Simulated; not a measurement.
# The valence band of VGe3 as photoemission sees it, part 2 of 6

What would valence photoemission of VGe3 look like, and what sets its shape?

DFT, PBE, plane-wave PAW, default files, scalar-relativistic (the session's first sound run).

So far: The starting structure; Self-consistent run, DOS and bands.

The database entry behind the starting cell is an old determination (1944), so it need not match the best structure at ambient conditions.

## 2. Self-consistent run, DOS and bands (continued)

The intensity has structure finer than the step of the table below, so its rows give means over 1 eV, whole bins alone (the curve runs from -26.7 to 1.38 eV). Peaks (eV: height): Ge K-beta valence -3.2: 100.0; Ge L3-N1 -10.6: 99.9, -7.3: 99.3; V L-alpha -0.6: 99.6.

Shapes are the site's partial DOS without matrix elements, which overweights lines from ligand s bands. Table of intensity by emission energy less the core level's binding energy, zero at the Fermi level; means over each step; values in % of the unpolarised maximum:

```
emission energy less the core level's binding energy (eV)  Ge K-beta valence  Ge L3-N1  V L-alpha
                                                      -26               1.25      1.06     0.0619
                                                      -25               1.55      1.51      0.166
                                                      -24               1.51      1.26     0.0805
                                                      -23               1.45      1.19     0.0435
                                                      -22               1.54      1.33     0.0398
                                                      -21               1.73      1.58     0.0418
                                                      -20               2.03      1.96     0.0461
                                                      -19               2.45      2.54     0.0524
                                                      -18               3.07      3.47     0.0610
                                                      -17               4.05      5.20     0.0729
                                                      -16               5.80      9.36     0.0907
                                                      -15               9.28      23.2      0.124
                                                      -14               15.4      48.2      0.223
                                                      -13               23.2      72.3      0.481
                                                      -12               29.7      87.0      0.975
                                                      -11               34.8      93.3       2.19
                                                      -10               37.8      91.1       2.75
                                                       -9               40.9      81.5       2.75
                                                       -8               47.1      91.0       3.47
                                                       -7               54.3      90.9       4.28
                                                       -6               68.7      54.6       5.26
                                                       -5               84.1      53.1       9.14
                                                       -4               94.8      50.2       14.8
                                                       -3               98.7      39.8       27.5
                                                       -2               86.7      38.0       44.5
                                                       -1               68.9      40.1       68.6
                                                        0               46.0      26.9       42.3
```

Window up to 7.3 eV. Shell moments, by row:

```
element  shell  occupied states an atom  centre of occupied part (eV)  rms width of occupied part (eV)  centre up to the window's top (eV)  rms width up to the window's top (eV)
     Ge     4s                      1.4                        -8.341                            3.903                               -5.42                                  6.004
     Ge     4p                    2.646                        -5.241                            3.703                             -0.7637                                  5.599
     Ge     3d                    9.995                        -24.88                           0.6091                              -24.87                                 0.8016
      V     4s                   0.3955                        -8.145                            5.231                              0.7761                                  7.081
      V    4p*                   0.2827                        -3.698                            3.974                               3.054                                  4.073
      V     3d                    4.215                        -2.243                            2.455                              0.3953                                  3.075
```

Table of broadened DOS, unweighted empty DOS by E, zero at the Fermi level; read off at these points:

E (eV), broadened DOS, unweighted empty DOS (states/eV/cell) and a bar:
```
    -0.93       0.00 
    -0.62       0.01 
    -0.42       0.12 #
    -0.12       1.29 #######
    -0.03       2.09 ############
     0.07       2.97 #################
     0.38       4.66 ###########################
     0.47       4.69 ###########################
     0.68       4.30 #########################
     0.88       4.03 #######################
     1.18       4.20 ########################
     1.48       5.00 #############################
     1.68       5.02 #############################
     1.98       5.08 #############################
     2.17       5.19 ##############################
     2.48       5.14 ##############################
     2.77       5.04 #############################
     2.98       5.03 #############################
     3.27       4.61 ###########################
     3.58       3.56 #####################
     3.77       3.28 ###################
     4.08       3.73 ######################
     4.28       4.27 #########################
     4.58       4.73 ###########################
     4.88       4.63 ###########################
     5.08       4.47 ##########################
     5.38       4.46 ##########################
     5.67       4.93 #############################
     5.88       5.15 ##############################
     6.17       4.86 ############################
     6.38       4.36 #########################
     6.67       3.37 ###################
```

The spectra weight each projected shell by its atomic cross section (Dirac–Hartree–Slater) and angular factor, for unpolarised light with the analyser at 54.7° from the beam. Broadening, on top of any smearing of the DOS itself: a Gaussian of 0.2 eV and a Lorentzian of 0.2 eV plus 0.03 times the binding energy (full widths), Fermi edge at 300 K. Curves are cut 10 eV under the photon energy, above any shell that the free atom's threshold puts out of reach, or at the lower edge of the window: 11.2 eV at 21.2 eV, 26.8 eV at 40.8 eV, 26.8 eV at 1486.7 eV and 26.8 eV at 8047.8 eV. A star in tables and legends marks shells that hold the states left over by the projection (0.4 % of the filled ones), a stand-in for orbitals that the files don't project on. Dipole terms alone, which is rough above 3 keV; no background, satellites or final-state effects.

How the area divides among the shells (%):

```
shell  21.2 eV  40.8 eV  1486.7 eV  8047.8 eV
Ge 4s      0.1      2.3        4.9       43.5
Ge 4p     38.8      3.6        4.6       13.3
Ge 3d      0.0     35.5       89.4       41.9
 V 3d     61.0     58.3        0.9        0.3
```

Cross sections used, in Mb an electron:

```
shell  21.2 eV  40.8 eV  1486.7 eV  8047.8 eV
Ge 4s   0.0022    0.078     7.4e-4     2.2e-5
Ge 4p     0.73    0.064     3.6e-4     3.5e-6
Ge 3d        -     0.17     0.0019     3.0e-6
 V 3d      2.0      1.9     1.4e-4     1.3e-7
```

At this lattice the functional leaves a pressure of 28.5 GPa, which widens the bands against the functional's own equilibrium. At the Fermi level the DOS is 4.52 states/eV a cell, and on the broadened curves V 3d holds 53 % of the total there.

Run time: 37 s on 4 threads of AMD EPYC 9R14 (Zen 4), shared host (SCF, bands and DOS, PBE, spin-polarised, VGe3, 8 atoms, k-mesh 8×8×8, cutoff 420 eV, dense mesh 12×12×12).

[end of part 2 of 6]

[Logs are printed without paths, hosts, clocks, repeated set-up lines and the standing remarks that a program may print on its own settings, such as how far it seeks lower states.]

[Hosts, paths, dates, database ids (printed as entryN), source tags and the programs' standing remarks are cut or masked in the printed files.]

[Maps of the electrostatic potential energy from the program leave out the sawtooth potential of an applied field or a dipole correction, so their vacuum need not be flat; work functions include it.]

[Peak lists hold at most the 14 tallest peaks of each spectrum; further lines can be left out.]
